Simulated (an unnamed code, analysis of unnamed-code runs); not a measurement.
# Preparing LiTaF6 (R-3) as a host crystal

Aim: the runs on the perfect crystal LiTaF6 (R-3) that a defect calculation needs first.

Method: plane-wave PAW DFT, PBEsol; single point of the host's primitive cell on a dense mesh, in the first sound run; inputs show where later runs differ, in the unnamed code.

This is a report of a sequence of runs, with most program output left out.

### Step 1. The starting structure

The structure is trigonal, space group R-3 (No. 148). The conventional cell has a = 5.563 Å, b = 5.563 Å, c = 13.640 Å, α = 90.00°, β = 90.00°, γ = 120.00°. Nearest to Li lie 6 F at 2.03 Å. Nearest to Ta lie 6 F at 1.91 Å. F has 1 Ta at 1.91 Å and 1 Li at 2.03 Å nearest. Farther neighbours and most contacts between anions are not listed.

### Step 2. Primitive cell on a dense mesh

A dense mesh gives the host's converged energy, against which the supercell's sampling is tested.

dense/input.yaml reads:

```yaml
crystal:
  lattice:
    - [2.7816882701, 1.6060084883, 4.5466997404]
    - [-2.7816882701, 1.6060084883, 4.5466997404]
    - [0.0, -3.2120169264, 4.5466997581]
  atoms:
    - { symbol: Li, position: [0.5, 0.5, 0.5] }
    - { symbol: Ta, position: [1.0, 0.0, 0.0] }
    - { symbol: F, position: [0.7516415244, 0.2422229104, 0.7639823538] }
    - { symbol: F, position: [0.2422229104, 0.7639823538, 0.7516415244] }
    - { symbol: F, position: [0.7639823538, 0.7516415244, 0.2422229104] }
    - { symbol: F, position: [0.2483584756, 0.7577770896, 0.2360176462] }
    - { symbol: F, position: [0.7577770896, 0.2360176462, 0.2483584756] }
    - { symbol: F, position: [0.2360176462, 0.2483584756, 0.7577770896] }
basis:
  ecutwfc: 420
  xc_grid: 2
hamiltonian:
  xc: pbesol
kpoints:
  mp_grid: { grid: [6, 6, 6] }
scf:
  occupations: { method: fermi_dirac, width: 0.01 }
  max_iter: 80
```

Launch:

```console
dft run input.yaml --threads 4 --pin off --max-ram 7536MiB --backend cpu --events-out ev --progress --plain --runs-dir out
```

Wall time 2.1 s (4 threads of Arm Neoverse V1, shared host); peak memory 0.56 GiB.

### Step 3. Self-consistent run

This step: plane-wave PAW DFT, PBEsol; single point of the defect-free supercell, a test of its k-points (unnamed code).

System of this step: LiTaF6 (R-3). The cell holds 64 atoms: 8 Li, 8 Ta and 48 F. Its edges and angles: a = 11.134 Å, b = 11.134 Å, c = 11.134 Å, α = 60.0°, β = 60.0°, γ = 60.0°.

pristine.sampling/input.yaml reads:

```yaml
crystal:
  lattice:
    - [5.5633765402, 3.2120169766, 9.0933994807]
    - [-5.5633765402, 3.2120169766, 9.0933994807]
    - [0.0, -6.4240338527, 9.0933995162]
  atoms:
    - { symbol: Li, position: [0.25, 0.25, 0.25] }
    - { symbol: Ta, position: [0.0, 0.0, 0.0] }
    - { symbol: F, position: [0.3758207622, 0.1211114552, 0.3819911769] }
    - { symbol: F, position: [0.1211114552, 0.3819911769, 0.3758207622] }
    - { symbol: F, position: [0.3819911769, 0.3758207622, 0.1211114552] }
    - { symbol: F, position: [0.1241792378, 0.3788885448, 0.1180088231] }
    - { symbol: F, position: [0.3788885448, 0.1180088231, 0.1241792378] }
    - { symbol: F, position: [0.1180088231, 0.1241792378, 0.3788885448] }
[... 52 atom lines left out ...]
    - { symbol: F, position: [0.8819911769, 0.8758207622, 0.6211114552] }
    - { symbol: F, position: [0.6241792378, 0.8788885448, 0.6180088231] }
    - { symbol: F, position: [0.8788885448, 0.6180088231, 0.6241792378] }
    - { symbol: F, position: [0.6180088231, 0.6241792378, 0.8788885448] }
basis:
  ecutwfc: 420
  xc_grid: 2
hamiltonian:
  xc: pbesol
kpoints:
  mp_grid: { grid: [1, 1, 1] }
scf:
  occupations: { method: fermi_dirac, width: 0.01 }
  max_iter: 80
```

Elapsed: 5.2 s, on 4 threads; peak memory 1.2 GiB; 19 s of CPU time.

Numbers from this step:

| Quantity | Value |
| --- | --- |
| energy over dense mesh | 0.001939 eV/atom |

### Step 4. Defect free supercell relaxed from its symmetric sites

This cell, the one that will hold the defects, is built from the relaxed host. Its coarser k-points can move the atoms a little, so it is relaxed from the symmetric sites, as the reference for the test of stability.

This step: plane-wave PAW DFT, PBEsol; relaxation of the defect-free supercell from its symmetric sites (unnamed code).

pristine.symmetric/input.yaml, as its differences from pristine.sampling/input.yaml of step 3:

```diff
@@ -80 +80,12 @@
   max_iter: 80
+output:
+  forces: true
+relax:
+  f_tol: 0.01
+  max_steps: 60
+  escape_saddle: false
+checkpoint:
+  write: "../pristine.symmetric.run"
+  compress: false
+  write_wavefunctions: false
+  write_every: 100000
```

Elapsed: 8.3 s, on 4 threads; peak memory 1.2 GiB; 31 s of CPU time.

Hardly anything moved in the relaxation; the energy changed by under 0.2 meV an atom.

### Step 5. Defect free supercell relaxed from displaced atoms

This step: plane-wave PAW DFT, PBEsol; relaxation of the defect-free supercell from random displacements, a test of the host's stability (unnamed code).

pristine.rattled/input.yaml, as its differences from pristine.symmetric/input.yaml of step 4:

```diff
@@ -84,6 +84,6 @@
   f_tol: 0.01
-  max_steps: 60
-  escape_saddle: false
+  max_steps: 120
+  random_displacement: { amplitude: 0.08, seed: 9401 }
 checkpoint:
-  write: "../pristine.symmetric.run"
+  write: "../pristine.rattled.run"
   compress: false
```

Run time: 32 s. Hardware: 4 threads; peak memory 1.2 GiB; 2 min of CPU time.

The steps of the relaxation:

```tsv
step	energy less that of the first step (eV)	largest force component (eV/Å)
1	0.0000	5.8335
2	-2.5942	1.7468
3	-2.9544	0.0269
4	-2.9544	0.0265
5	-2.9559	0.0015
```

The atoms that moved most (Å, from the sites as typed, ahead of the random displacement, the mean shift of all atoms taken out):

```tsv
atom	dx	dy	dz	length
F55	0.020	-0.031	0.000	0.037
F15	0.019	-0.031	0.000	0.036
F52	-0.019	0.030	-0.001	0.036
F12	-0.019	0.031	0.000	0.036
F31	-0.017	-0.012	-0.029	0.035
F28	0.016	0.012	0.029	0.035
F39	-0.016	-0.010	-0.028	0.033
F36	0.014	0.010	0.028	0.033
```

The relaxation ends 46 meV an atom lower than the displaced start, with a largest force component of 0.0015 eV/Å.

### Step 6. What came out

```
supercell relaxed in its symmetry less the displaced and relaxed one : 0.000 eV
energy an atom at the zone centre alone less that on the dense mesh  : 0.002 eV
```

**Reading.** Step 5: The energy fell by 2.956 eV from the randomly displaced start; against the sites as typed, F55 ends farthest off, by 0.04 Å, once the mean shift is taken out. The displaced cell ends within 0.01 eV of the symmetric one relaxed in its symmetry, so no lower structure shows in this supercell. All at zero temperature.

[Logs are printed without paths, hosts, clocks, repeated set-up lines and the standing remarks that a program may print on its own settings, such as how far it seeks lower states.]

[Hosts, paths, dates, database ids (printed as entryN), source tags and the programs' standing remarks are cut or masked in the printed files.]

[Runs of the host that timed out are not shown.]

[For some hosts the program warned that the k-mesh of the response run may be too coarse for force constants and the static dielectric constant; such warnings are not always shown.]
